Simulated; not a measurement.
# GdNi: which magnetic order is lowest

A self-consistent run ends on one state, which hangs on the start. Several orders of GdNi are therefore started and their energies compared.

Main program and level: unnamed code; PBEsol with U = 6 eV on Gd f; plane-wave spin-polarised DFT, collinear, default PAW files, self-consistent single point.

## (1) The structure

It takes space group Cmcm (No. 63, orthorhombic). The conventional cell has a = 3.778 Å, b = 10.365 Å, c = 4.221 Å, α = 90.00°, β = 90.00°, γ = 90.00°. Gd has 7 Ni at 2.90 to 2.99 Å nearest. Nearest to Ni lie 2 Ni at 2.58 Å and 7 Gd at 2.90 to 2.99 Å. Farther neighbours are not listed.

## (2) Start 1: ferro ++++

The first start has every moment pointing the same way.

input.yaml reads:

```yaml
crystal:
  lattice:
    - [1.889, -5.1825, 0.0]
    - [1.889, 5.1825, 0.0]
    - [0.0, 0.0, 4.221]
  atoms:
    - { symbol: Gd, position: [0.86, 0.14, 0.25], spin: 7.0 }
    - { symbol: Gd, position: [0.14, 0.86, 0.75], spin: 7.0 }
    - { symbol: Ni, position: [0.572, 0.428, 0.25], spin: 1.0 }
    - { symbol: Ni, position: [0.428, 0.572, 0.75], spin: 1.0 }
magnetization:
  spin_polarized: true
kpoints:
  mp_grid: { grid: [10, 10, 8] }
hamiltonian:
  xc: pbesol
  hubbard: { sites: [{ species: Gd, l: f, u_eff: 6.0 }] }
scf:
  occupations: { method: fermi_dirac, width: 0.15 }
checkpoint:
  write: ground.run
  compress: false
  write_wavefunctions: false
  write_every: 100000
```

Command:

```bash
dft run input.yaml --threads 2 --pin off --max-ram 5120MiB --backend cpu --events-out ev --progress --plain --runs-dir out
```

Numbers of over 12 decimals in the logs are rounded to 6 here.

Log:

```text
Gd: projections on atomic orbitals take those of the free atom [Kr 4d10] 4f7 5s2 5p6 5d1 6s2, of charge +0.00 (hamiltonian.pseudopotentials.projection_atoms); the dataset's partial waves leave at most 2.5e-4 of an orbital's norm unspanned inside its sphere
Ni: projections on atomic orbitals take those of the free atom [Ne] 3s2 3p6 3d8 4s2, of charge +0.00 (hamiltonian.pseudopotentials.projection_atoms); the dataset's partial waves leave at most 1.6e-6 of an orbital's norm unspanned inside its sphere
band count auto-derived: 54 (N_el = 72.0; filled up to band 36; 53 by the electrons, moments and atoms)
Engine: dft, aarch64-unknown-linux-gnu
Pseudopotentials: kind: paw
Pseudopotential: Gd, paw, valence charge 18, recommended cutoff 420 eV (normal), Gd.paw
Pseudopotential: Ni, paw, valence charge 18, recommended cutoff 420 eV (normal), Ni.paw
Functional definition: PBEsol
  exchange = pbesol_x
  correlation = pbesol_c
Crystal: 4 atoms, lattice volume = 82.645 Å³
Basis set: ecut = 420 eV, 1637 PW (Γ)
Bands: 54, of which v1, the nominal top of the filled ones, is band 36 counted from 1 (35 counted from 0)
Symmetry: 8 space group operations
Space group: Cmcm (ITA 63), of the structure as read, at distance tolerance 4.4e-5 Å
Magnetic group: BNS 63.457 (UNI 555), of the structure as read, at distance tolerance 4.4e-5 Å
k-points: 155 of 800
Non-local potential: Gd, projectors of the file, l = 0: 3, l = 1: 2, l = 2: 2, l = 3: 3
Non-local potential: Ni, projectors of the file, l = 0: 3, l = 1: 2, l = 2: 3, l = 3: 1
PAW form: soft (Blöchl's): semilocal exchange-correlation on the pseudo side does not see the compensation charge
PAW frozen core: Gd, regenerated for the run's functional, and the local potential with it (the file was generated under x = pbe(κ = 0.804, μ = 0.219515), c = pbe(β = 0.066725))
PAW frozen core: Ni, regenerated for the run's functional, and the local potential with it (the file was generated under x = pbe(κ = 0.804, μ = 0.219515), c = pbe(β = 0.066725))
PAW one-centre angular grid: Gd, 590 points (default); XC on 64 Gauss nodes
PAW one-centre angular grid: Ni, 590 points (default); XC on 64 Gauss nodes
Initial density: superposition of atomic densities (chi_scale 0.1, normalization cell)
Starting moments: Σ|m| = 2 μB on 2 of 4 sites
Initial wavefunctions: pseudopotential atomic-orbital guess
Functional: x = pbesol(κ = 0.804, μ = 0.123457), c = pbesol(β = 0.046)
SCF iter   1: F=—  HF=-30069.517946 eV  |F-HF|=—  |Δ(HF+E_count)|=         —  Δρ=1.51e-1 (↑2.36e-2 ↓1.51e-1)  dr2=2.78e1  dr2_m=3.47e0  M=14.508 μB ∫|m|=14.510 μB  β_m=0.30  ethr=3.10e-3  ⟨swp⟩=5.2  Hψ=56559  notcnv=0  defer=445
preconditioner: auto → Kerker (q_TF=auto, 2.666 Å⁻¹)  [metal: Δε(μ)=0.019 eV  Ē_g=12.232 eV  σ=0.150 eV  W_gap=0.03  n_scr=26 (ndim 8)  ℏωp=29.5 eV  f_vac=0.000  D(μ)=2.17/eV (n_scr^D=12)]
spin=Collinear: Kerker preconditioning applied to the charge; magnetization (m = ρ↑ − ρ↓) channel mixes plain (no charge-response kernel on spin).
SCF iter   2: F=—  HF=-30067.952337 eV  |F-HF|=—  |Δ(HF+E_count)|=    1.57e0  Δρ=7.34e-2 (↑7.34e-2 ↓4.40e-2)  dr2=3.69e0  dr2_m=1.38e0  M=14.710 μB ∫|m|=14.711 μB  β_m=0.31  ethr=3.10e-3  ⟨swp⟩=2.5  Hψ=37241  notcnv=0
SCF iter   3: F=—  HF=-30067.812213 eV  |F-HF|=—  |Δ(HF+E_count)|=   1.40e-1  Δρ=7.47e-2 (↑1.19e-2 ↓7.47e-2)  dr2=7.21e0  dr2_m=1.16e0  M=14.561 μB ∫|m|=14.562 μB  β_m=0.11  ethr=3.10e-3  ⟨swp⟩=2.0  Hψ=32648  notcnv=0
SCF iter   4: F=—  HF=-30067.458921 eV  |F-HF|=—  |Δ(HF+E_count)|=   3.53e-1  Δρ=4.30e-2 (↑4.30e-2 ↓2.53e-2)  dr2=1.24e0  dr2_m=5.57e-1  M=14.642 μB ∫|m|=14.643 μB  β_m=0.33  ethr=3.10e-3  ⟨swp⟩=2.6  Hψ=27136  notcnv=0
SCF iter   5: F=—  HF=-30067.149702 eV  |F-HF|=—  |Δ(HF+E_count)|=   3.09e-1  Δρ=1.64e-2 (↑1.64e-2 ↓4.78e-3)  dr2=2.33e-1  dr2_m=3.60e-2  M=14.586 μB ∫|m|=14.860 μB  β_m=0.66  ethr=1.72e-3  ⟨swp⟩=3.5  Hψ=37900  notcnv=0
SCF iter   6: F=—  HF=-30067.170881 eV  |F-HF|=—  |Δ(HF+E_count)|=   2.12e-2  Δρ=4.59e-3 (↑4.59e-3 ↓2.67e-3)  dr2=9.39e-3  dr2_m=8.74e-3  M=14.602 μB ∫|m|=14.979 μB  β_m=0.83  ethr=3.23e-4  ⟨swp⟩=2.0  Hψ=24498  notcnv=0
SCF iter   7: F=—  HF=-30067.172676 eV  |F-HF|=—  |Δ(HF+E_count)|=   1.80e-3  Δρ=1.45e-3 (↑1.07e-3 ↓1.45e-3)  dr2=6.54e-4  dr2_m=1.04e-3  M=14.616 μB ∫|m|=15.095 μB  β_m=0.92  ethr=1.30e-5  ⟨swp⟩=2.1  Hψ=26607  notcnv=0
SCF iter   8: F=—  HF=-30067.173075 eV  |F-HF|=—  |Δ(HF+E_count)|=   3.99e-4  Δρ=1.26e-3 (↑1.26e-3 ↓2.14e-4)  dr2=1.92e-3  dr2_m=2.35e-4  M=14.622 μB ∫|m|=15.136 μB  β_m=0.92  ethr=9.08e-7  ⟨swp⟩=2.0  Hψ=27712  notcnv=0
Initial density: handed on by an earlier stage of this run
Starting moments: Σ|m| = 2 μB on 2 of 4 sites; this step starts from the density that it was given
SCF iter   1: F=—  HF=-30067.173081 eV  |F-HF|=—  |Δ(HF+E_count)|=         —  Δρ=1.24e-3 (↑1.24e-3 ↓2.32e-4)  dr2=1.94e-3  dr2_m=2.25e-4  M=14.622 μB ∫|m|=15.135 μB  ethr=1.39e-6  ⟨swp⟩=7.3  Hψ=89641  notcnv=0  defer=166
iteration 1: the SCF starts in the orbital order of the open f shells that the search before it chose, by its bands or by converging an SCF in each of two, with that order's moments; no other order was found more than 0.2 meV higher (one found slightly lower counts as degenerate)
preconditioner: auto → Kerker (q_TF=auto, 2.666 Å⁻¹)  [metal: Δε(μ)=0.009 eV  Ē_g=11.534 eV  σ=0.150 eV  W_gap=0.01  n_scr=26 (ndim 8)  ℏωp=29.5 eV  f_vac=0.000  D(μ)=3.07/eV (n_scr^D=26)]
spin=Collinear: Kerker preconditioning applied to the charge; magnetization (m = ρ↑ − ρ↓) channel mixes plain (no charge-response kernel on spin).
SCF iter   2: F=—  HF=-30067.192681 eV  |F-HF|=—  |Δ(HF+E_count)|=         —  Δρ=1.03e-2 (↑1.03e-2 ↓8.80e-3)  dr2=2.68e-1  dr2_m=4.61e-4  M=14.627 μB ∫|m|=15.103 μB  β_m=0.30  ethr=1.39e-6  ⟨swp⟩=2.4  Hψ=33656  notcnv=0
Mixer restart at iter 2: flushing history
SCF iter   3: F=—  HF=-30067.190202 eV  |F-HF|=—  |Δ(HF+E_count)|=   2.48e-3  Δρ=1.07e-2 (↑1.07e-2 ↓8.58e-3)  dr2=2.07e-1  dr2_m=8.71e-4  M=14.615 μB ∫|m|=15.168 μB  β_m=0.22  ethr=1.39e-6  ⟨swp⟩=4.0  Hψ=43519  notcnv=0
SCF iter   4: F=—  HF=-30067.173543 eV  |F-HF|=—  |Δ(HF+E_count)|=   1.67e-2  Δρ=5.48e-4 (↑5.48e-4 ↓4.95e-4)  dr2=2.78e-3  dr2_m=1.78e-5  M=14.622 μB ∫|m|=15.137 μB  β_m=0.45  ethr=1.39e-6  ⟨swp⟩=3.0  Hψ=34725  notcnv=0  defer=8
SCF iter   5: F=—  HF=-30067.173096 eV  |F-HF|=—  |Δ(HF+E_count)|=   4.46e-4  Δρ=1.49e-3 (↑1.49e-3 ↓9.93e-4)  dr2=3.71e-3  dr2_m=4.90e-5  M=14.622 μB ∫|m|=15.150 μB  β_m=0.72  ethr=1.39e-6  ⟨swp⟩=2.2  Hψ=27921  notcnv=0  defer=17
SCF iter   6: F=—  HF=-30067.173015 eV  |F-HF|=—  |Δ(HF+E_count)|=   8.10e-5  Δρ=9.99e-4 (↑9.99e-4 ↓6.79e-4)  dr2=1.64e-3  dr2_m=2.02e-5  M=14.622 μB ∫|m|=15.151 μB  β_m=0.86  ethr=1.39e-6  ⟨swp⟩=1.0  Hψ=16740  notcnv=0  defer=20
SCF iter   7: F=—  HF=-30067.172895 eV  |F-HF|=—  |Δ(HF+E_count)|=   1.20e-4  Δρ=1.37e-4 (↑9.75e-5 ↓1.37e-4)  dr2=4.60e-5  dr2_m=8.09e-7  M=14.624 μB ∫|m|=15.151 μB  β_m=0.74  ethr=1.39e-6  ⟨swp⟩=2.0  Hψ=19366  notcnv=0  defer=34
SCF iter   8: F=—  HF=-30067.172891 eV  |F-HF|=—  |Δ(HF+E_count)|=   4.49e-6  Δρ=1.11e-4 (↑8.74e-5 ↓1.11e-4)  dr2=2.85e-5  dr2_m=1.21e-7  M=14.624 μB ∫|m|=15.152 μB  β_m=0.87  ethr=6.39e-8  ⟨swp⟩=1.5  Hψ=18925  notcnv=0  defer=34
SCF iter   9: F=—  HF=-30067.172889 eV  |F-HF|=—  |Δ(HF+E_count)|=   1.47e-6  Δρ=2.98e-5 (↑2.98e-5 ↓1.04e-5)  dr2=1.20e-6  dr2_m=7.59e-8  M=14.624 μB ∫|m|=15.154 μB  β_m=0.94  ethr=3.96e-8  ⟨swp⟩=1.0  Hψ=16743  notcnv=0  defer=31
SCF iter  10: F=—  HF=-30067.172889 eV  |F-HF|=—  |Δ(HF+E_count)|=   5.87e-9  Δρ=1.70e-5 (↑1.70e-5 ↓8.66e-6)  dr2=4.71e-7  dr2_m=1.35e-8  M=14.624 μB ∫|m|=15.154 μB  β_m=0.95  ethr=1.67e-9  ⟨swp⟩=1.5  Hψ=17938  notcnv=0  defer=33
SCF iter  11: F=-30067.172889 eV  HF=-30067.172889 eV  |F-HF|=3.77e-9  |Δ(HF+E_count)|=   3.07e-8  Δρ=1.50e-6 (↑1.50e-6 ↓5.10e-7)  dr2=3.09e-9  dr2_m=3.80e-10  M=14.624 μB ∫|m|=15.154 μB  ethr=1.39e-10  ⟨swp⟩=2.0  Hψ=40980  notcnv=0
SCF 1 converged in 11 iterations: F = -30067.172889 eV  dr2 = 3.09e-9
  greatest PAW one-centre occupation: 1.001 electrons in one spin orbital (limit 2), on the Ni atom at site 3 (counted from 0), in its partial waves of l = 1
SCF converged after 19 iterations (8 of them in the search for the orbital order of the open f shells)
Magnetization: 14.6240 μB (43.3120 up, 28.6880 down)
Absolute magnetization: 15.1540 μB (∫|ρ↑−ρ↓|, with the PAW one-centre terms)
Spin contamination: 0.1214 ħ² per cell (⟨S²⟩ above its minimum at these occupations)
Per-site moments (μB) at R_I (Å): [(7.120005, 1.195311), (7.120005, 1.195311), (-0.118333, 1.066290), (-0.118333, 1.066290)]
Free energy (F): -30067.172889 eV
Harris-Foulkes:  -30067.172889 eV  (|F-HF|=3.77e-9)
Internal energy: -30066.944421 eV  (E = F + TS)
E sigma→0 (E₀):  -30067.058655 eV
Entropy (-TS):   -0.228468 eV (-57.117 meV/atom)
Fermi energy:    14.462612 eV
--- Per-component energies (eV) ---
  E_band       = -714.896236
  E_kinetic    = 1379.889637
  E_local      = -12514.837638  (includes V_loc(G=0)·N_el)
  E_nonlocal   = 1855.160053
  E_hartree    = 5298.713391
  E_xc         = -632.962417
  E_vxc        = -724.304210  (∫ρ·V_xc dr)
  E_hubbard    = 0.151166  (on-site DFT+U / exact-exchange correction)
  E_vhub       = -41.805695  (the Hubbard potential's part of the band-sum identity)
  E_paw        = -15886.521841  (= ΣΔE_a)
  E_vpaw       = -1266.431018  (= ΣTr[D̂ρ^β])
  E_aug_tail   = 0.000963  (compensation charges beyond the density's cutoff)
  E_ewald      = -9568.254655
  E_core_change = 1.716919  (= ΣΔE_core)
  E_smearing   = -0.228468  (= −TS)
  E_closure    = -0.000000  (closes the sum)
  Σ components = -30067.172889   (vs F -30067.172889, Δ=0.00e0)
Occupation matrices written to <dir>
```

The job ended after 1.7 min (2 threads of Arm Neoverse V2, shared host; peak memory 1.3 GiB; 3.3 min of CPU time).

Site moment by atom:

```tsv
atom	site moment (μB)
Gd1	7.12
Gd2	7.12
Ni3	-0.12
Ni4	-0.12
```

The run ends ferromagnetic, with moments up to 7.12 μB; some typed moments fell under 0.15 μB.

## (3) Order 2, typed as antiferro +−−+

Opposed moments come next; the k mesh has the same density, so that energies compare.

input.yaml, the sections that differ from step 2:

```yaml
crystal:
  lattice:
    - [1.889, -5.1825, 0.0]
    - [1.889, 5.1825, 0.0]
    - [0.0, 0.0, 4.221]
  atoms:
    - { symbol: Gd, position: [0.86, 0.14, 0.25], spin: 7.0 }
    - { symbol: Gd, position: [0.14, 0.86, 0.75], spin: -7.0 }
    - { symbol: Ni, position: [0.572, 0.428, 0.25], spin: -1.0 }
    - { symbol: Ni, position: [0.428, 0.572, 0.75], spin: 1.0 }
output:
  write_density: true
  write_potential: true
  elf: true
  volumetric_format: npy
# magnetization, kpoints, hamiltonian, scf, checkpoint: as in step 2
```

Log:

```text
[...]
Crystal: 4 atoms, lattice volume = 82.645 Å³
Basis set: ecut = 420 eV, 1637 PW (Γ)
Bands: 54, of which v1, the nominal top of the filled ones, is band 36 counted from 1 (35 counted from 0)
Symmetry: 4 space group operations
[...]
k-points: 155 of 800 (time reversal used)
[...]
Starting moments: Σ|m| = 2 μB on 2 of 4 sites
Starting magnetic order: antiferromagnet; an inversion exchanges its spin sublattices: spin-degenerate at every k-point
[...]
SCF iter   1: F=—  HF=-30069.521154 eV  |F-HF|=—  |Δ(HF+E_count)|=         —  Δρ=1.08e-1 (↑1.08e-1 ↓1.08e-1)  dr2=2.77e1  dr2_m=3.41e0  M=-0.000 μB ∫|m|=14.440 μB  β_m=0.30  ethr=3.10e-3  ⟨swp⟩=5.0  Hψ=54850  notcnv=0  defer=658
[...]
SCF iter   1: F=—  HF=-30067.141821 eV  |F-HF|=—  |Δ(HF+E_count)|=         —  Δρ=2.52e-4 (↑2.52e-4 ↓2.52e-4)  dr2=2.49e-4  dr2_m=5.98e-7  M=-0.000 μB ∫|m|=14.551 μB  ethr=2.75e-7  ⟨swp⟩=1.3  Hψ=110604  notcnv=0
eigensolver tolerance schedule calibrated: the retry pair's looser diagonalisation under-reported the residual by θ = 0.18 (0.26/decade); ethr = c·dr2/N_el runs at the constant in force after the calibration composes with the one it found (an armed cap, an earlier calibration), c = 1.4e-2
[...]
SCF iter   2: F=—  HF=-30067.144339 eV  |F-HF|=—  |Δ(HF+E_count)|=         —  Δρ=3.45e-3 (↑3.45e-3 ↓3.45e-3)  dr2=3.54e-2  dr2_m=7.83e-6  M=-0.000 μB ∫|m|=14.542 μB  β_m=0.30  ethr=5.00e-8  ⟨swp⟩=4.4  Hψ=40952  notcnv=0
[...]
SCF iter  11: F=-30067.141792 eV  HF=-30067.141792 eV  |F-HF|=3.94e-9  |Δ(HF+E_count)|=   1.81e-9  Δρ=1.38e-6 (↑1.17e-6 ↓1.38e-6)  dr2=4.57e-9  dr2_m=4.06e-11  M=0.000 μB ∫|m|=14.550 μB  ethr=1.01e-11  ⟨swp⟩=2.0  Hψ=46296  notcnv=0
SCF 1 converged in 11 iterations: F = -30067.141792 eV  dr2 = 4.57e-9
[...]
SCF converged after 21 iterations (10 of them in the search for the orbital order of the open f shells)
Magnetization: 0.0000 μB (36.0000 up, 36.0000 down)
Absolute magnetization: 14.5500 μB (∫|ρ↑−ρ↓|, with the PAW one-centre terms)
[...]
Per-site moments (μB) at R_I (Å): [(7.070777, 1.195311), (-7.070777, 1.195311), (0.013248, 1.066290), (-0.013248, 1.066290)]
Free energy (F): -30067.141792 eV
[...]
Internal energy: -30066.910174 eV  (E = F + TS)
E sigma→0 (E₀):  -30067.025983 eV
Entropy (-TS):   -0.231618 eV (-57.905 meV/atom)
Fermi energy:    14.456380 eV
[...]
--- Band table (eV; the first three rows and the last of 310) ---
  k-point 0 ↑: bands = [... 32 lower, 13.1756, 13.2635, 13.3677, 15.3821, 15.5798, 15.6673, 16.4441, 16.5837, ... 14 higher]
  k-point 1 ↑: bands = [... 32 lower, 13.1830, 13.2863, 13.4150, 15.1488, 15.5780, 15.6576, 16.1652, 16.4546, ... 14 higher]
  k-point 2 ↑: bands = [... 32 lower, 13.3441, 13.3739, 13.5575, 14.4634, 15.4726, 15.6559, 15.7279, 16.1397, ... 14 higher]
  k-point 154 ↓: bands = [... 32 lower, 12.8762, 13.1459, 13.2042, 14.1478, 14.1799, 16.2961, 16.3187, 16.7409, ... 14 higher]
Occupation matrices written to <dir>
```

The job ended after 3.3 min (2 threads; peak memory 1.4 GiB).

Site moment by atom:

```tsv
atom	site moment (μB)
Gd1	7.07
Gd2	-7.07
Ni3	0.01
Ni4	-0.01
```

The run ends antiferromagnetic, with moments up to 7.07 μB; some typed moments fell under 0.15 μB, 7.77 meV an atom above the first run in free energy.

Spin density in the bc plane of the conventional cell at fractional x = 0.000, with atoms of Gd and Ni within 0.2 Å of it.

Values in e/Å³, 6 rows by 16 columns, each cell a mean:
```
 0  0  0  0  0  0  0  0  0  0  0  0  0 -2 -2  0
 0  0  0  0  0  0  0  0  0  0  0  0  0 -8 -6  0
 0  0  0  0  0  0  0  0  0  0  0  0  0 -1 -1  0
 0  1  3  0  0  0  0  0  0  0  0  0  0  0  0  0
 0  3 10  1  0  0  0  0  0  0  0  0  0  0  0  0
 0  0  1  0  0  0  0  0  0  0  0  0  0  0  0  0
```
Columns run along b (10.4 Å), rows up along c (4.2 Å), edges of the conventional cell, whose origin can differ from the input's. Atoms in or near the plane, at fractional coordinates: Gd at (0.14, 0.25), Gd at (0.86, 0.75), Ni at (0.43, 0.25), Ni at (0.57, 0.75).

Valence density in the bc plane of the conventional cell at fractional x = 0.000, with atoms of Gd and Ni within 0.2 Å of it. It is the smooth field of the valence electrons, not physical close to the nuclei.

Ten steps, logarithmic in the rise over the least value, from '0' (0 e/Å³) to '9' (43 e/Å³), each cell a mean:
```
00000000000000113210000233210
00000000000000157731001466520
00000000000000279951002577631
00000000000000158741002466520
00000000000000123310000234310
00122100000111100000000011000
01355420001354200000000000000
02467631003798410000000000000
02467631003798410000000000000
01355420001454200000000000000
00122100000111100000000001000
```
Columns run along b (10.4 Å), rows up along c (4.2 Å), edges of the conventional cell, whose origin can differ from the input's. Atoms in or near the plane, at fractional coordinates: Gd at (0.14, 0.25), Gd at (0.86, 0.75), Ni at (0.43, 0.25), Ni at (0.57, 0.75).

ELF in the bc plane of the conventional cell at fractional x = 0.000, with atoms of Gd and Ni within 0.2 Å of it. It is the smooth field of the valence electrons, not physical close to the nuclei.

Ten even steps from '_' (0.11) to '@' (0.79), each cell a mean:
```
______________..--====----::..........----....++%%%%**::__
__..::..........::::::----::..::==--::::::..==@@@@@@@@**..
__::----------::..__..::::::..==##**--..::..**@@**==@@%%::
__::::........::....::----::..::====::::::..==@@@@%%@@##..
______________..--====----::..........----....**%%@@##--__
____::==++==..__--==--::....::::::::--====..____::::..____
__::##@@@@@@++..::--..::::::..::----------::..________..__
__++@@%%++@@%%::..::::==**++::..::::........::::::::::::..
__++@@##++@@%%::..::::==**++::..::::........::::::::::::..
__::##@@@@@@**..::--..::--::..::--------::::..________....
____::++**==..__--==--........::::::--====..____..::______
```
Columns run along b (10.4 Å), rows up along c (4.2 Å), edges of the conventional cell, whose origin can differ from the input's. Atoms in or near the plane, at fractional coordinates: Gd at (0.14, 0.25), Gd at (0.86, 0.75), Ni at (0.43, 0.25), Ni at (0.57, 0.75).

## (4) Start 3: antiferro q=(0,1/2,0) +−−+−++−

Wavevectors q are in fractions of the reciprocal vectors of the first cell as typed.

The cell is doubled to 8 atoms to hold this order.

input.yaml, the sections that differ from step 3:

```yaml
crystal:
  lattice:
    - [1.889, -5.1825, 0.0]
    - [3.778, 10.365, 0.0]
    - [0.0, 0.0, 4.221]
  atoms:
    - { symbol: Gd, position: [0.86, 0.07, 0.25], spin: 7.0 }
    - { symbol: Gd, position: [0.86, 0.57, 0.25], spin: -7.0 }
    - { symbol: Gd, position: [0.14, 0.43, 0.75], spin: -7.0 }
    - { symbol: Gd, position: [0.14, 0.93, 0.75], spin: 7.0 }
    - { symbol: Ni, position: [0.572, 0.214, 0.25], spin: -1.0 }
    - { symbol: Ni, position: [0.572, 0.714, 0.25], spin: 1.0 }
    - { symbol: Ni, position: [0.428, 0.286, 0.75], spin: 1.0 }
    - { symbol: Ni, position: [0.428, 0.786, 0.75], spin: -1.0 }
kpoints:
  mp_grid: { grid: [10, 5, 8] }
# magnetization, hamiltonian, scf, checkpoint: as in step 3
# output: removed
```

Log:

```text
Gd: projections on atomic orbitals take those of the free atom [Kr 4d10] 4f7 5s2 5p6 5d1 6s2, of charge +0.00 (hamiltonian.pseudopotentials.projection_atoms); the dataset's partial waves leave at most 2.5e-4 of an orbital's norm unspanned inside its sphere
Ni: projections on atomic orbitals take those of the free atom [Ne] 3s2 3p6 3d8 4s2, of charge +0.00 (hamiltonian.pseudopotentials.projection_atoms); the dataset's partial waves leave at most 1.6e-6 of an orbital's norm unspanned inside its sphere
[...]
SCF iter   9: F=—  HF=-60134.287237 eV  |F-HF|=—  |Δ(HF+E_count)|=   1.52e-3  Δρ=5.37e-4 (↑5.37e-4 ↓2.55e-4)  dr2=6.50e-4  dr2_m=1.07e-4  M=0.000 μB ∫|m|=29.305 μB  β_m=0.79  ethr=3.30e-6  ⟨swp⟩=2.0  Hψ=33901  notcnv=0
SCF iter  10: F=—  HF=-60134.287245 eV  |F-HF|=—  |Δ(HF+E_count)|=   8.62e-6  Δρ=1.81e-4 (↑1.81e-4 ↓1.77e-4)  dr2=2.34e-4  dr2_m=2.06e-6  M=0.000 μB ∫|m|=29.297 μB  β_m=0.83  ethr=4.51e-7  ⟨swp⟩=2.5  Hψ=42513  notcnv=0
Initial density: handed on by an earlier stage of this run
Starting moments: Σ|m| = 4 μB on 4 of 8 sites; this step starts from the density that it was given
```

Run time: 4.9 min. Hardware: 2 threads; peak memory 3.5 GiB.

Residual by cycle:

cycle, log10 residual and a bar from the least value:
```
        1        1.7 ##############################
        2        0.9 #########################
        3        1.1 ###########################
        4        0.4 ######################
        5       -0.8 ################
        6       -1.5 ############
        7       -2.3 #######
        8       -1.6 ###########
        9       -3.2 ##
       10       -3.6
```

The run was cut off at its time limit.

After 10 cycles the residual stands at 2.3e-4.

(Continued in part 2 of 2.)

[Logs and program files are shortened in this print: banners, set-up blocks, solver, clock and traceback lines can be left out without a mark of their own.]

[Logs are printed without paths, hosts, clocks, repeated set-up lines and the standing remarks that a program may print on its own settings, such as how far it seeks lower states.]

[Hosts, paths, dates, database ids (printed as entryN), source tags and the programs' standing remarks are cut or masked in the printed files.]

[Where a cell is said to come from a database of computed structures, the database is the Materials Project.]
